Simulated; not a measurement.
# GdZn: which magnetic order is lowest

A self-consistent run ends on one state, which hangs on the start. Several orders of GdZn are therefore started and their energies compared.

Method: PBEsol with U = 6 eV on Gd f; plane-wave spin-polarised DFT, collinear, default PAW files, self-consistent single point.

The database entry behind the starting cell differs from later determinations by our own check (about 0.4 % long), so it need not match the best structure at ambient conditions.

## 1. The structure

The structure is cubic, space group Pm-3m (No. 221). The conventional cell has a = 3.618 Å, b = 3.618 Å, c = 3.618 Å, α = 90.00°, β = 90.00°, γ = 90.00°. Nearest to Gd lie 8 Zn at 3.13 Å. Nearest to Zn lie 8 Gd at 3.13 Å. Farther neighbours are not listed.

## 2. Start 1: ferro +

A self-consistent run from these starting moments shows which magnetic state they lead to.

All moments start parallel, the simplest order.

Contents of input.yaml:

```yaml
crystal:
  lattice:
    - [3.618, 0.0, 0.0]
    - [0.0, 3.618, 0.0]
    - [0.0, 0.0, 3.618]
  atoms:
    - { symbol: Gd, position: [0.0, 0.0, 0.0], spin: 7.0 }
    - { symbol: Zn, position: [0.5, 0.5, 0.5] }
magnetization:
  spin_polarized: true
kpoints:
  mp_grid: { grid: [12, 12, 12] }
hamiltonian:
  xc: pbesol
  hubbard:
    sites: [{ species: Gd, l: f, u_eff: 6.0 }]
    projectors: ortho-atomic
scf:
  occupations: { method: fermi_dirac, width: 0.1 }
  lower_state_search: "off"
checkpoint:
  write: ground.run
  compress: false
  write_wavefunctions: false
  write_every: 100000
```

On the command line:

```bash
> dft run input.yaml --threads 4 --pin off --max-ram 8192MiB --backend cpu --events-out ev --progress --plain --runs-dir out
```

Numbers of over 12 decimals in the logs are rounded to 6 here.

Log:

```text
Engine: dft, aarch64-unknown-linux-gnu
Pseudopotentials: kind: paw
Pseudopotential: Gd, paw, valence charge 18, recommended cutoff 420 eV (normal), Gd.paw
Pseudopotential: Zn, paw, valence charge 12, recommended cutoff 420 eV (normal), Zn.paw
Functional definition: PBEsol
  exchange = pbesol_x
  correlation = pbesol_c
Crystal: 2 atoms, lattice volume = 47.359 Å³
Basis set: ecut = 420 eV, 925 PW (Γ)
Bands: 23, of which v1, the nominal top of the filled ones, is band 15 counted from 1 (14 counted from 0)
Symmetry: 48 space group operations
Space group: Pm-3m (ITA 221), of the structure as read, at distance tolerance 3.6e-5 Å
Magnetic group: BNS 221.92 (UNI 1594), of the structure as read, at distance tolerance 3.6e-5 Å
k-points: 84 of 1728
Non-local potential: Gd, projectors of the file, l = 0: 3, l = 1: 2, l = 2: 2, l = 3: 3
Non-local potential: Zn, projectors of the file, l = 0: 2, l = 1: 2, l = 2: 3, l = 3: 1
PAW form: soft (Blöchl's): semilocal exchange-correlation on the pseudo side does not see the compensation charge
PAW frozen core: Gd, regenerated for the run's functional, and the local potential with it (the file was generated under x = pbe(κ = 0.804, μ = 0.219515), c = pbe(β = 0.066725))
PAW frozen core: Zn, regenerated for the run's functional, and the local potential with it (the file was generated under x = pbe(κ = 0.804, μ = 0.219515), c = pbe(β = 0.066725))
PAW one-centre angular grid: Gd, 590 points (default); XC on 64 Gauss nodes
PAW one-centre angular grid: Zn, 590 points (default); XC on 64 Gauss nodes
Initial density: superposition of atomic densities (chi_scale 0.1, normalization cell)
Starting moments: Σ|m| = 7 μB on 1 of 2 sites
Initial wavefunctions: pseudopotential atomic-orbital guess
Functional: x = pbesol(κ = 0.804, μ = 0.123457), c = pbesol(β = 0.046)
SCF iter   1: F=—  HF=-12507.155502 eV  |F-HF|=—  |Δ(HF+E_count)|=         —  Δρ=2.52e-1 (↑1.99e-1 ↓2.52e-1)  dr2=1.87e0  dr2_m=2.19e1  M=7.965 μB ∫|m|=7.973 μB  β_m=1.00  ethr=3.10e-3  ⟨swp⟩=5.5  Hψ=16808  notcnv=0
preconditioner: auto → Kerker (q_TF=auto, 2.528 Å⁻¹)  [metal: Δε(μ)=0.017 eV  Ē_g=11.575 eV  σ=0.100 eV  W_gap=0.04  n_scr=18 (ndim 8)  ℏωp=28.6 eV  f_vac=0.000  D(μ)=0.97/eV (n_scr^D=6)]
spin=Collinear: Kerker preconditioning applied to the charge; magnetization (m = ρ↑ − ρ↓) channel mixes plain (no charge-response kernel on spin).
SCF iter   2: F=—  HF=-12502.997339 eV  |F-HF|=—  |Δ(HF+E_count)|=    4.16e0  Δρ=3.50e-2 (↑1.06e-2 ↓3.50e-2)  dr2=6.21e-1  dr2_m=1.33e-1  M=7.802 μB ∫|m|=7.807 μB  β_m=0.30  ethr=3.10e-3  ⟨swp⟩=2.6  Hψ=9679  notcnv=0  defer=137
SCF iter   3: F=—  HF=-12506.504957 eV  |F-HF|=—  |Δ(HF+E_count)|=    3.51e0  Δρ=1.84e-2 (↑1.21e-2 ↓1.84e-2)  dr2=8.73e-2  dr2_m=8.66e-2  M=7.776 μB ∫|m|=7.781 μB  β_m=0.30  ethr=2.07e-3  ⟨swp⟩=2.4  Hψ=8300  notcnv=0  defer=114
SCF iter   4: F=—  HF=-12508.025435 eV  |F-HF|=—  |Δ(HF+E_count)|=    1.52e0  Δρ=1.12e-2 (↑1.12e-2 ↓1.06e-2)  dr2=1.93e-2  dr2_m=4.67e-2  M=7.753 μB ∫|m|=7.757 μB  β_m=1.00  ethr=2.91e-4  ⟨swp⟩=2.9  Hψ=9163  notcnv=0  defer=19
SCF iter   5: F=—  HF=-12508.634187 eV  |F-HF|=—  |Δ(HF+E_count)|=   6.09e-1  Δρ=3.74e-3 (↑3.74e-3 ↓2.09e-3)  dr2=7.61e-3  dr2_m=8.74e-4  M=7.709 μB ∫|m|=7.713 μB  β_m=0.30  ethr=6.45e-5  ⟨swp⟩=2.7  Hψ=8520  notcnv=0  defer=19
SCF iter   6: F=—  HF=-12509.017226 eV  |F-HF|=—  |Δ(HF+E_count)|=   3.83e-1  Δρ=2.81e-3 (↑2.81e-3 ↓1.96e-3)  dr2=5.23e-3  dr2_m=5.11e-4  M=7.702 μB ∫|m|=7.705 μB  β_m=0.30  ethr=2.54e-5  ⟨swp⟩=2.0  Hψ=7734  notcnv=0  defer=13
SCF iter   7: F=—  HF=-12509.204121 eV  |F-HF|=—  |Δ(HF+E_count)|=   1.87e-1  Δρ=1.09e-3 (↑1.09e-3 ↓9.17e-4)  dr2=8.97e-5  dr2_m=3.88e-4  M=7.695 μB ∫|m|=7.699 μB  β_m=0.30  ethr=1.74e-5  ⟨swp⟩=2.0  Hψ=6932  notcnv=0  defer=13
SCF iter   8: F=—  HF=-12509.299573 eV  |F-HF|=—  |Δ(HF+E_count)|=   9.55e-2  Δρ=9.39e-4 (↑9.39e-4 ↓9.28e-4)  dr2=7.34e-5  dr2_m=3.36e-4  M=7.690 μB ∫|m|=7.694 μB  β_m=0.30  ethr=2.99e-7  ⟨swp⟩=2.6  Hψ=7822  notcnv=0  defer=13
SCF iter   9: F=—  HF=-12509.348186 eV  |F-HF|=—  |Δ(HF+E_count)|=   4.86e-2  Δρ=1.13e-3 (↑1.13e-3 ↓7.18e-4)  dr2=1.50e-4  dr2_m=3.42e-4  M=7.686 μB ∫|m|=7.690 μB  β_m=0.30  ethr=2.45e-7  ⟨swp⟩=3.0  Hψ=8736  notcnv=0  defer=13
SCF iter  10: F=—  HF=-12509.371715 eV  |F-HF|=—  |Δ(HF+E_count)|=   2.35e-2  Δρ=7.17e-4 (↑7.16e-4 ↓7.17e-4)  dr2=7.84e-6  dr2_m=2.19e-4  M=7.684 μB ∫|m|=7.687 μB  β_m=0.30  ethr=2.45e-7  ⟨swp⟩=2.5  Hψ=6829  notcnv=0  defer=21
SCF iter  11: F=—  HF=-12509.383658 eV  |F-HF|=—  |Δ(HF+E_count)|=   1.19e-2  Δρ=6.48e-4 (↑5.39e-4 ↓6.48e-4)  dr2=5.31e-6  dr2_m=1.52e-4  M=7.682 μB ∫|m|=7.685 μB  β_m=0.30  ethr=2.61e-8  ⟨swp⟩=3.2  Hψ=7863  notcnv=0  defer=21
SCF iter  12: F=—  HF=-12509.389540 eV  |F-HF|=—  |Δ(HF+E_count)|=   5.88e-3  Δρ=5.68e-4 (↑5.68e-4 ↓5.07e-4)  dr2=1.74e-6  dr2_m=1.25e-4  M=7.680 μB ∫|m|=7.684 μB  β_m=0.30  ethr=1.77e-8  ⟨swp⟩=2.6  Hψ=7986  notcnv=0  defer=21
SCF iter  13: F=—  HF=-12509.392516 eV  |F-HF|=—  |Δ(HF+E_count)|=   2.98e-3  Δρ=4.71e-4 (↑4.71e-4 ↓4.14e-4)  dr2=1.39e-6  dr2_m=8.49e-5  M=7.679 μB ∫|m|=7.682 μB  β_m=0.30  ethr=5.80e-9  ⟨swp⟩=3.0  Hψ=7556  notcnv=0  defer=22
Mixer restart at iter 13: flushing history
spin-set hold released at iteration 13 (settled: charge residual and site-moment steps within their bounds): the magnetisation degrees of freedom join the quasi-Newton model from the next iteration; the mixer history was flushed
SCF iter  14: F=—  HF=-12509.394012 eV  |F-HF|=—  |Δ(HF+E_count)|=   1.50e-3  Δρ=3.63e-4 (↑3.63e-4 ↓3.41e-4)  dr2=2.61e-7  dr2_m=5.37e-5  M=7.678 μB ∫|m|=7.682 μB  β_m=0.65  ethr=4.65e-9  ⟨swp⟩=2.5  Hψ=6852  notcnv=0  defer=22
SCF iter  15: F=—  HF=-12509.395532 eV  |F-HF|=—  |Δ(HF+E_count)|=   1.52e-3  Δρ=1.24e-4 (↑1.24e-4 ↓4.92e-5)  dr2=2.77e-6  dr2_m=3.11e-6  M=7.675 μB ∫|m|=7.679 μB  β_m=0.65  ethr=3.33e-10  ⟨swp⟩=4.9  Hψ=13198  notcnv=0
SCF iter  16: F=—  HF=-12509.395530 eV  |F-HF|=—  |Δ(HF+E_count)|=   1.12e-6  Δρ=3.12e-5 (↑3.05e-5 ↓3.12e-5)  dr2=3.77e-8  dr2_m=4.02e-7  M=7.675 μB ∫|m|=7.679 μB  β_m=0.71  ethr=3.33e-10  ⟨swp⟩=1.7  Hψ=12631  notcnv=0
SCF iter  17: F=-12509.395531 eV  HF=-12509.395531 eV  |F-HF|=2.02e-8  |Δ(HF+E_count)|=   3.52e-7  Δρ=1.66e-5 (↑1.66e-5 ↓8.59e-6)  dr2=7.13e-8  dr2_m=6.03e-8  M=7.675 μB ∫|m|=7.678 μB  ethr=1.26e-10  ⟨swp⟩=3.5  Hψ=9341  notcnv=0
SCF 1 converged in 17 iterations: F = -12509.395531 eV  dr2 = 7.13e-8
  greatest PAW one-centre occupation: 0.999 electrons in one spin orbital (limit 2), on the Gd atom at site 0 (counted from 0), in its partial waves of l = 0
SCF converged after 17 iterations
Magnetization: 7.6747 μB (18.8373 up, 11.1627 down)
Absolute magnetization: 7.6802 μB (∫|ρ↑−ρ↓|, with the PAW one-centre terms)
Spin contamination: 0.0135 ħ² per cell (⟨S²⟩ above its minimum at these occupations)
Per-site moments (μB) at R_I (Å): [(7.280677, 1.292478), (0.047488, 1.292478)]
Free energy (F): -12509.395531 eV
Harris-Foulkes:  -12509.395531 eV  (|F-HF|=2.02e-8)
Internal energy: -12509.349947 eV  (E = F + TS)
E sigma→0 (E₀):  -12509.372739 eV
Entropy (-TS):   -0.045584 eV (-22.792 meV/atom)
Fermi energy:    11.826382 eV
--- Per-component energies (eV) ---
  E_band       = -1.468583
  E_kinetic    = 536.259948
  E_local      = -3610.205014  (includes V_loc(G=0)·N_el)
  E_nonlocal   = 897.844756
  E_hartree    = 1497.052634
  E_xc         = -368.686336
  E_vxc        = -306.514531  (∫ρ·V_xc dr)
  E_hubbard    = 0.062150  (on-site DFT+U / exact-exchange correction)
  E_vhub       = -20.898319  (the Hubbard potential's part of the band-sum identity)
  E_paw        = -8131.294788  (= ΣΔE_a)
  E_vpaw       = -492.073158  (= ΣTr[D̂ρ^β])
  E_aug_tail   = -0.000352  (compensation charges beyond the density's cutoff)
  E_ewald      = -3331.841471
  E_core_change = 1.458526  (= ΣΔE_core)
  E_smearing   = -0.045584  (= −TS)
  E_closure    = -0.000000  (closes the sum)
  Σ components = -12509.395531   (vs F -12509.395531, Δ=0.00e0)
Occupation matrices written to <dir>
```

The job ended after 6 s (4 threads of Arm Neoverse V1, shared host; peak memory 0.47 GiB; 20 s of CPU time).

Reading the cycles: dr2 is the Hartree energy of the density residual (eV), the measure of convergence; HF is the Harris–Foulkes estimate of the energy, which meets the free energy F at convergence.

Site moment by atom:

```
atom  site moment (μB)
 Gd1              7.28
 Zn2              0.05
```

The run ends ferromagnetic, with moments up to 7.28 μB.

## 3. Start 2: antiferro q=(1/2,1/2,1/2) +−

Wavevectors q are in fractions of the reciprocal vectors of the first cell as typed.

Now an order with opposed moments, at the same cutoff and smearing.

The cell is doubled to 4 atoms to hold this order.

input.yaml, the sections that differ from step 2:

```yaml
crystal:
  lattice:
    - [7.236, 0.0, 0.0]
    - [3.618, 3.618, 0.0]
    - [3.618, 0.0, 3.618]
  atoms:
    - { symbol: Gd, position: [0.0, 0.0, 0.0], spin: 7.0 }
    - { symbol: Gd, position: [0.5, 0.0, 0.0], spin: -7.0 }
    - { symbol: Zn, position: [0.75, 0.5, 0.5] }
    - { symbol: Zn, position: [0.25, 0.5, 0.5] }
kpoints:
  mp_grid: { grid: [6, 12, 12] }
# magnetization, hamiltonian, scf, checkpoint: as in step 2
```

Log:

```text
[...]
Crystal: 4 atoms, lattice volume = 94.719 Å³
Basis set: ecut = 420 eV, 1837 PW (Γ)
Bands: 45, of which v1, the nominal top of the filled ones, is band 30 counted from 1 (29 counted from 0)
[... 1 set-up line as in the run before ...]
[...]
k-points: 44 of 864
[...]
Starting moments: Σ|m| = 14 μB on 2 of 4 sites
Starting magnetic order: antiferromagnet; a translation exchanges its spin sublattices: spin-degenerate at every k-point
[...]
SCF iter   1: F=—  HF=-25014.269034 eV  |F-HF|=—  |Δ(HF+E_count)|=         —  Δρ=2.27e-1 (↑2.27e-1 ↓2.27e-1)  dr2=3.77e0  dr2_m=4.38e1  M=0.000 μB ∫|m|=14.996 μB  β_m=1.00  ethr=3.10e-3  ⟨swp⟩=6.1  Hψ=7824  notcnv=0  defer=25
[...]
SCF iter  15: F=-25018.665077 eV  HF=-25018.665077 eV  |F-HF|=2.46e-9  |Δ(HF+E_count)|=   1.20e-6  Δρ=2.83e-6 (↑2.83e-6 ↓2.83e-6)  dr2=1.79e-8  dr2_m=2.24e-9  M=0.000 μB ∫|m|=14.583 μB  ethr=1.67e-10  ⟨swp⟩=2.8  Hψ=6151  notcnv=0
SCF 1 converged in 15 iterations: F = -25018.665077 eV  dr2 = 1.79e-8
[...]
SCF converged after 15 iterations
Magnetization: 0.0000 μB (30.0000 up, 30.0000 down)
Absolute magnetization: 14.5856 μB (∫|ρ↑−ρ↓|, with the PAW one-centre terms)
[...]
Per-site moments (μB) at R_I (Å): [(7.146045, 1.292478), (-7.146045, 1.292478), (-4.881747966953783e-16, 1.292478), (4.881747966953784e-16, 1.292478)]
Free energy (F): -25018.665077 eV
[...]
Internal energy: -25018.523968 eV  (E = F + TS)
E sigma→0 (E₀):  -25018.594523 eV
Entropy (-TS):   -0.141109 eV (-35.277 meV/atom)
Fermi energy:    11.878572 eV
[...]
Occupation matrices written to <dir>
```

Run time: 5.3 s. Hardware: 4 threads; peak memory 0.67 GiB.

Site moment by atom:

```
atom  site moment (μB)
 Gd1              7.15
 Gd2             -7.15
 Zn3              0.00
 Zn4              0.00
```

The run ends antiferromagnetic, with moments up to 7.15 μB, 31.5 meV an atom above the first run in free energy.

## 4. Run 3 (antiferro q=(0,0,1/2) +−)

A self-consistent run from these starting moments shows which magnetic state they lead to.

This order needs a doubled cell of 4 atoms.

This run holds the same structure in another cell (a 7.236 → 3.618 Å, b 5.117 → 3.618 Å, c 5.117 → 7.236 Å, α 60.0 → 90.0°, β 45.0 → 90.0°, γ 45.0 → 90.0°).

input.yaml, the sections that differ from step 3:

```yaml
crystal:
  lattice:
    - [3.618, 0.0, 0.0]
    - [0.0, 3.618, 0.0]
    - [0.0, 0.0, 7.236]
  atoms:
    - { symbol: Gd, position: [0.0, 0.0, 0.0], spin: 7.0 }
    - { symbol: Gd, position: [0.0, 0.0, 0.5], spin: -7.0 }
    - { symbol: Zn, position: [0.5, 0.5, 0.25] }
    - { symbol: Zn, position: [0.5, 0.5, 0.75] }
kpoints:
  mp_grid: { grid: [12, 12, 6] }
# magnetization, hamiltonian, scf, checkpoint: as in step 3
```

Log:

```text
[...]
Crystal: 4 atoms, lattice volume = 94.719 Å³
Basis set: ecut = 420 eV, 1841 PW (Γ)
Bands: 45, of which v1, the nominal top of the filled ones, is band 30 counted from 1 (29 counted from 0)
Symmetry: 16 space group operations
[...]
k-points: 112 of 864
[...]
Starting moments: Σ|m| = 14 μB on 2 of 4 sites
[...]
Per-site moments (μB) at R_I (Å): [(7.233548, 1.292478), (-7.233548, 1.292478), (8.611292539546961e-16, 1.292478), (-8.723610029789627e-16, 1.292478)]
Free energy (F): -25018.738047 eV
[...]
Internal energy: -25018.612871 eV  (E = F + TS)
E sigma→0 (E₀):  -25018.675459 eV
Entropy (-TS):   -0.125176 eV (-31.294 meV/atom)
Fermi energy:    11.850417 eV
[...]
Occupation matrices written to <dir>
[key lines of the parts left out:]
SCF converged after 19 iterations
Magnetization: 0.0000 μB (30.0000 up, 30.0000 down)
```

Elapsed: 16 s, on 4 threads; peak memory 0.99 GiB; 61 s of CPU time.

Site moment by atom:

```
atom  site moment (μB)
 Gd1              7.23
 Gd2             -7.23
 Zn3              0.00
 Zn4              0.00
```

The run ends antiferromagnetic, with moments up to 7.23 μB, 13.3 meV an atom above the first run in free energy.

## 5. Run 4 (antiferro q=(0,1/2,1/2) +−)

This order needs a doubled cell of 4 atoms.

This run holds the same structure in another cell (b 3.618 → 7.236 Å, c 7.236 → 5.117 Å, α 90.0 → 45.0°).

input.yaml, the sections that differ from step 4:

```yaml
crystal:
  lattice:
    - [3.618, 0.0, 0.0]
    - [0.0, 7.236, 0.0]
    - [0.0, 3.618, 3.618]
  atoms:
    - { symbol: Gd, position: [0.0, 0.0, 0.0], spin: 7.0 }
    - { symbol: Gd, position: [0.0, 0.5, 0.0], spin: -7.0 }
    - { symbol: Zn, position: [0.5, 0.0, 0.5] }
    - { symbol: Zn, position: [0.5, 0.5, 0.5] }
kpoints:
  mp_grid: { grid: [12, 6, 12] }
# magnetization, hamiltonian, scf, checkpoint: as in step 4
```

Log:

```text
[...]
Crystal: 4 atoms, lattice volume = 94.719 Å³
Basis set: ecut = 420 eV, 1877 PW (Γ)
Bands: 45, of which v1, the nominal top of the filled ones, is band 30 counted from 1 (29 counted from 0)
[... 1 set-up line as in the run before ...]
[...]
k-points: 112 of 864
[...]
Starting moments: Σ|m| = 14 μB on 2 of 4 sites
[...]
Per-site moments (μB) at R_I (Å): [(7.212408, 1.292478), (-7.212408, 1.292478), (1.0772300567560686e-15, 1.292478), (-1.0772300567560686e-15, 1.292478)]
Free energy (F): -25018.705810 eV
[...]
Internal energy: -25018.559674 eV  (E = F + TS)
E sigma→0 (E₀):  -25018.632742 eV
Entropy (-TS):   -0.146136 eV (-36.534 meV/atom)
Fermi energy:    11.876655 eV
[...]
Occupation matrices written to <dir>
[key lines of the parts left out:]
SCF converged after 18 iterations
Magnetization: 0.0000 μB (30.0000 up, 30.0000 down)
```

Run time: 16 s. Hardware: 4 threads; peak memory 1 GiB; 63 s of CPU time.

The run ends antiferromagnetic, with moments up to 7.21 μB, 21.3 meV an atom above the first run in free energy.

## 6. Energies of the orders

Lowest of the starts tried; no proof of the ground state. Ranking, by row:

```
                 typed order        final state  order kept  energy over the lowest (meV an atom)  energy (meV a magnetic atom)  largest moment (μB)  net moment (μB a cell)  atoms
                     ferro +      ferromagnetic         yes                                     0                             0                7.281                   7.675      2
    antiferro q=(0,0,1/2) +-  antiferromagnetic         yes                                 13.25                         26.51                7.234                       0      4
  antiferro q=(0,1/2,1/2) +-  antiferromagnetic         yes                                 21.31                         42.63                7.212                       0      4
antiferro q=(1/2,1/2,1/2) +-  antiferromagnetic         yes                                  31.5                         62.99                7.146                       0      4
```

## 7. Against a Heisenberg model

Couplings from a run on the lowest state (constrained moments), the nearest shells, then any above a tenth of the largest J:

```
 pair  distance (Å)  mean J (meV)  range within the shell (meV)
Gd–Gd          3.62          2.88                             0
Gd–Gd          5.12        -0.278                             0
Gd–Gd          6.27         0.154                             0
Gd–Gd          7.24        0.0152                             0
Gd–Gd          8.09         0.138                             0
Gd–Gd          8.86        0.0693                             0
Gd–Gd         10.23         0.187                             0
Gd–Gd         10.85      -0.00170                          0.16
```

With E = −Σ J e·e over ordered pairs, summed pair by pair out to 11.44 Å, the orders cost (meV a magnetic atom):

```
                 typed order  self-consistent  from the couplings
                     ferro +              0.0                 0.0
    antiferro q=(0,0,1/2) +-             26.5                14.6
  antiferro q=(0,1/2,1/2) +-             42.6                25.9
antiferro q=(1/2,1/2,1/2) +-             63.0                43.5
```

## 8. Outcome

```yaml
lowest_state_found: ferromagnetic (typed ferro +)
largest_site_moment_in_that_state: 7.28 μB
net_moment_a_cell_in_that_state: 7.67 μB
next_state: antiferromagnetic, 26.5 meV a magnetic atom higher
```

**Reading.** Of the runs that finished, the ferromagnetic state from the start «ferro +» lies lowest, with moments up to 7.28 μB, 27 meV a magnetic atom below the next, an antiferromagnetic state. The moments on Gd change by no more than 2 % between the orders, so they keep their size. The couplings rank the orders as the self-consistent runs do; the largest miss is 19.5 meV, on an order at 63.0 meV. These are free energies at a smearing of 0.1 eV; extrapolated to zero width the step to the next state is 35.0 meV a magnetic atom.

What this leaves open: Only free energies at a smearing of 0.1 eV are compared; with states at the Fermi level the differences shift at zero width. Only 4 distinct collinear end states were compared; further patterns, canted and longer-period orders are not in the ranking. The cell is a database entry; whether it is the phase that this substance takes at low temperature was not checked, so the results belong to this structure alone. The program's own search for lower states was off in the run that this rests on. The 4f shell is half filled, so it carries no orbital moment to first order.

[Logs and program files are shortened in this print: banners, set-up blocks, solver, clock and traceback lines can be left out without a mark of their own.]

[Logs are printed without paths, hosts, clocks, repeated set-up lines and the standing remarks that a program may print on its own settings, such as how far it seeks lower states.]

[Hosts, paths, dates, database ids (printed as entryN), source tags and the programs' standing remarks are cut or masked in the printed files.]

[Where a cell is said to come from a database of computed structures, the database is the Materials Project.]
